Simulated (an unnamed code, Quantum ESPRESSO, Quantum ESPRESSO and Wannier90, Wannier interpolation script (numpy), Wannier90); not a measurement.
**GaCo: intrinsic spin Hall effect**

Aim: the intrinsic spin Hall conductivity of GaCo and its change with filling.

Method: PBE, plane waves, spinors with spin–orbit coupling; Wannier interpolation, in Quantum ESPRESSO and Wannier90.

Report form: the programs' logs are mostly left out.

**1. The starting structure**

Symmetry: Pm-3m, No. 221, cubic system. Conventional cell: a = 2.878 Å, b = 2.878 Å, c = 2.878 Å, α = 90.00°, β = 90.00°, γ = 90.00°. Nearest to Ga lie 8 Co at 2.49 Å. Nearest to Co lie 8 Ga at 2.49 Å. Farther neighbours are not listed.

The cell is taken from the Crystallography Open Database. 

**2. Self-consistent run**

Without spin–orbit coupling the anomalous Hall conductivity of a collinear magnet vanishes, so the run uses two-component states. It also sets the energy scale for the windows of the Wannier step. With the coupling on, the direction of the moments lowers the symmetry and decides which components may be finite.

Starting order: parallel moments, majority spin along (0.00, 0.00, 1.00).

The input, scf.in:

```
&control
  calculation = 'scf', prefix = 'w', outdir = './tmp', pseudo_dir = './pseudo'
/
&system
  ibrav = 0, nat = 2, ntyp = 2
  ecutwfc = 82
  occupations = 'smearing', smearing = 'fd', degauss = 0.003675
  nbnd = 47
  noncolin = .true., lspinorb = .true.
  starting_magnetization(2) = 0.176, angle1(2) = 0.0000, angle2(2) = 0.0000
/
&electrons
  conv_thr = 1e-09, mixing_beta = 0.4, mixing_mode = 'plain', electron_maxstep = 100
/
CELL_PARAMETERS angstrom
 2.87800000 0.00000000 0.00000000
 0.00000000 2.87800000 0.00000000
 0.00000000 0.00000000 2.87800000
ATOMIC_SPECIES
 Ga 1.0 Ga.upf
 Co 1.0 Co.upf
ATOMIC_POSITIONS crystal
 Ga 0.50000000 0.50000000 0.50000000
 Co 0.00000000 0.00000000 0.00000000
K_POINTS automatic
 7 7 7 0 0 0
```

Command:

```console
$ OMP_NUM_THREADS=1 mpirun -n 2 pw.x -nk 2 -in scf.in > scf.out
```

Run time: 63 s. Hardware: 2 MPI ranks of Arm Neoverse V2, shared host; 2.1 min of CPU time.

Numbers from this step:

| Quantity | Value |
| --- | --- |
| Fermi energy | 18.07 eV |
| magnetization | 0, 0, 0.13 μB |
| absolute magnetization | 0.15 μB |

Spin moment in the sphere by atom:

```
atom  x (μB)  y (μB)  z (μB)   size
 Ga1   0.000   0.000  -0.004  0.004
 Co2   0.000   0.000   0.141  0.141
```

The largest moment falls to 0.14 μB, under the 0.15 μB that was set as the limit, so the next steps treat the state as non-magnetic and average over time reversal.

**3. States along a path**

A path that lies mostly off the mesh serves as the test of the interpolation.

The input, bands.in:

```
&control
  calculation = 'bands', prefix = 'w', outdir = './tmp', pseudo_dir = './pseudo', verbosity = 'low'
/
&system
  ibrav = 0, nat = 2, ntyp = 2
  ecutwfc = 82
  occupations = 'smearing', smearing = 'fd', degauss = 0.003675
  nbnd = 47
  noncolin = .true., lspinorb = .true.
  starting_magnetization(2) = 0.176, angle1(2) = 0.0000, angle2(2) = 0.0000
/
&electrons
  conv_thr = 1e-09, mixing_beta = 0.4, mixing_mode = 'plain', electron_maxstep = 100, diago_full_acc = .true.
/
CELL_PARAMETERS angstrom
 2.87800000 0.00000000 0.00000000
 0.00000000 2.87800000 0.00000000
 0.00000000 0.00000000 2.87800000
ATOMIC_SPECIES
 Ga 1.0 Ga.upf
 Co 1.0 Co.upf
ATOMIC_POSITIONS crystal
 Ga 0.50000000 0.50000000 0.50000000
 Co 0.00000000 0.00000000 0.00000000
K_POINTS crystal_b
6
 0.00000000 0.00000000 0.00000000 10
 0.00000000 0.50000000 0.00000000 10
 0.50000000 0.50000000 0.00000000 10
 0.00000000 0.00000000 0.00000000 10
 0.50000000 0.50000000 0.50000000 10
 0.00000000 0.50000000 0.00000000 10
```

Command:

```console
$ OMP_NUM_THREADS=1 mpirun -n 2 pw.x -nk 2 -in bands.in > bands.out
```

Wall time 18 s (2 MPI ranks).

The run ended with an error.

**4. Non-self-consistent run**

This interface needs every point of a uniform mesh, without symmetry, and many empty states for the outer window.

The input, nscf.in:

```
&control
  calculation = 'nscf', prefix = 'w', outdir = './tmp', pseudo_dir = './pseudo', verbosity = 'low'
/
&system
  ibrav = 0, nat = 2, ntyp = 2
  ecutwfc = 82
  occupations = 'smearing', smearing = 'fd', degauss = 0.003675
  nbnd = 72
  noncolin = .true., lspinorb = .true.
  starting_magnetization(2) = 0.176, angle1(2) = 0.0000, angle2(2) = 0.0000
  nosym = .true., noinv = .true.
/
&electrons
  conv_thr = 1e-09, mixing_beta = 0.4, mixing_mode = 'plain', electron_maxstep = 100, diago_full_acc = .true.
/
CELL_PARAMETERS angstrom
 2.87800000 0.00000000 0.00000000
 0.00000000 2.87800000 0.00000000
 0.00000000 0.00000000 2.87800000
ATOMIC_SPECIES
 Ga 1.0 Ga.upf
 Co 1.0 Co.upf
ATOMIC_POSITIONS crystal
 Ga 0.50000000 0.50000000 0.50000000
 Co 0.00000000 0.00000000 0.00000000
K_POINTS crystal
125
 0.0000000000 0.0000000000 0.0000000000 0.00800000
 0.0000000000 0.0000000000 0.2000000000 0.00800000
 0.0000000000 0.0000000000 0.4000000000 0.00800000
 ... (the rest of the uniform mesh)
```

Command:

```console
$ OMP_NUM_THREADS=1 mpirun -n 2 pw.x -nk 2 -in nscf.in > nscf.out
```

Run time: 2.7 min. Hardware: 2 MPI ranks; 5.4 min of CPU time.

**5. Overlaps, projections and spin matrices**

Overlaps between neighbouring points give spreads and the position operator; the spin matrices serve the spin current.

The input, pw2wan.in:

```
&inputpp
  outdir = './tmp', prefix = 'w', seedname = 'w'
  write_mmn = .true., write_amn = .true., write_spn = .true., spn_formatted = .true.
/
```

Command:

```console
$ OMP_NUM_THREADS=1 mpirun -n 2 pw2wannier90.x -in pw2wan.in > pw2wannier90.out
```

It took 37 s on 2 MPI ranks.

**6. A changed input**

This run tests a mistake that is easy to make.

The input, w.win:

```
num_wann = 24
num_bands = 54
exclude_bands = 1-18
dis_win_max = 58.32
dis_froz_max = 21.07
dis_num_iter = 100
dis_conv_tol = 1e-7
dis_mix_ratio = 0.8
num_iter = 0
conv_tol = 1e-6
conv_window = 4
num_print_cycles = 50
guiding_centres = true
spinors = true
spn_formatted = true
write_u_matrices = true
begin projections
f=0.500000,0.500000,0.500000:s;p
f=0.000000,0.000000,0.000000:s;p;d
end projections
begin unit_cell_cart
ang
 2.87800000 0.00000000 0.00000000
 0.00000000 2.87800000 0.00000000
 0.00000000 0.00000000 2.87800000
end unit_cell_cart
begin atoms_frac
Ga 0.50000000 0.50000000 0.50000000
Co 0.00000000 0.00000000 0.00000000
end atoms_frac
mp_grid = 5 5 5
begin kpoints
 0.0000000000 0.0000000000 0.0000000000
 0.0000000000 0.0000000000 0.2000000000
 0.0000000000 0.0000000000 0.4000000000
 ... (the rest of the uniform mesh)
end kpoints
```

Command:

```console
$ OMP_NUM_THREADS=1 wannier90.x w > wannier90_bad.out
```

The run ended with an error.

The program's message: “w.amn has too many projections to be used without selecting a subset”

The fault put into the input: num_wann against the projections.

The number of functions must equal the number of projections that were written, unless a subset of them is selected.

**7. Wannier90**

The subspace is chosen for smoothness across the zone with the frozen states kept; with no localisation steps the functions are the projections of the trial orbitals on that subspace.

w.win, as its differences from that of step 6:

```diff
@@ -1,2 +1,2 @@
-num_wann = 24
+num_wann = 26
 num_bands = 54
```

Command:

```console
$ OMP_NUM_THREADS=1 mpirun -n 2 wannier90.x w > wannier90.out
```

Numbers from this step:

```yaml
gauge_invariant_spread: 17.83 Å²
diagonal_spread: 9.49e-5 Å²
off_diagonal_spread: 13.56 Å²
total_spread: 31.40 Å²
```

**8. Sums over the zone**

The spin Berry curvature peaks sharply where spin–orbit coupling splits states near the Fermi energy, so the sum is repeated on finer meshes, and a temperature smooths the occupation step.

A script takes Wannier90's subspace and gauge as they are, with no iterations of its own, and reads the exact spin matrices. Pairs of states closer than 0.02 eV are damped in the spin and orbital sums (the key broadening serves the optics alone). Meshes are rounded to multiples of the Wannier mesh, and the results are averaged over the point group, which imposes its zeros and equalities. Vectors are given as (σ_yz, σ_zx, σ_xy). The axis is that of the majority spin, which the programs print as a positive magnetization (up less down electrons); the magnetic moment of electrons points against their spin, so papers that count along it give the other sign.

The input, berry.in:

```
seed = w
model = wannier90
reduce_mesh = true
fermi_energy = 18.07237
temperature = 200
threads = 2
electrons = 12
meshes = 35 35 35  75 75 75  110 110 110
outer_window = 5.75 58.32
frozen_window = 5.75 21.07
broadening = 0.2
```

Command:

```console
$ python berry.py berry.in
```

It took 90 s on 2 threads; peak memory 0.4 GiB; 3 min of CPU time.

The model could not be held against a path, so its sums are not taken as properties.

This step gave:

| Quantity | Value |
| --- | --- |
| least singular value of the projections | 0.3603 |

**9. Spin Hall conductivity by postw90**

postw90 gives one component by its own formula, as a check of size and sign.

The input, w.win:

```
(the same file with)
berry = true
berry_task = shc
shc_method = qiao
berry_kmesh = 20 20 20
shc_alpha = 1
shc_beta = 2
shc_gamma = 3
kubo_adpt_smr = false
kubo_smr_fixed_en_width = 0.02
fermi_energy_min = 17.0724
fermi_energy_max = 19.0724
fermi_energy_step = 0.1
```

Command:

```console
$ OMP_NUM_THREADS=1 mpirun -n 2 postw90.x w > shc.out
```

T = 0 K, mesh [20, 20, 20]. Spin Hall conductivity, z:xy against shift of the Fermi energy, zero at the Fermi energy typed for the model:

```
shift of the Fermi energy (eV)  spin Hall conductivity, z:xy ((hbar/e) S/cm)
                        -1.000                                          -140
                        -0.900                                           396
                        -0.800                                           335
                        -0.700                                           438
                        -0.600                                          94.7
                        -0.500                                          -721
                        -0.400                                           121
                        -0.300                                           186
                        -0.200                                           152
                        -0.100                                           321
                         0.000                                           124
                         0.100                                           130
                         0.200                                           128
                         0.300                                           105
                         0.400                                           795
                         0.500                                           143
                         0.600                                          57.4
                         0.700                                          27.3
                         0.800                                          49.2
                         0.900                                         -1034
                         1.000                                         -72.1
```

The scan is centred on the Fermi energy typed for the model. At zero temperature and on this coarse mesh it is a rough check.

**10. Outcome**

| Item | Value |
| --- | --- |
| Hall conductivities | none obtained |

**Reading.** No Hall value is taken from this chain: the model could not be checked on a path, as told above.

[Logs and program files are shortened in this print: banners, set-up blocks, solver, clock and traceback lines can be left out without a mark of their own.]

[Logs are printed without paths, hosts, clocks, repeated set-up lines and the standing remarks that a program may print on its own settings, such as how far it seeks lower states.]

[Hosts, paths, dates, database ids (printed as entryN), source tags and the programs' standing remarks are cut or masked in the printed files.]

[Where a cell is said to come from a database of computed structures, the database is the Materials Project.]

[Lattice constants of own cells that a recipe calls measured were typed without a cited source.]

[This study's Quantum ESPRESSO runs used version 7.5.]
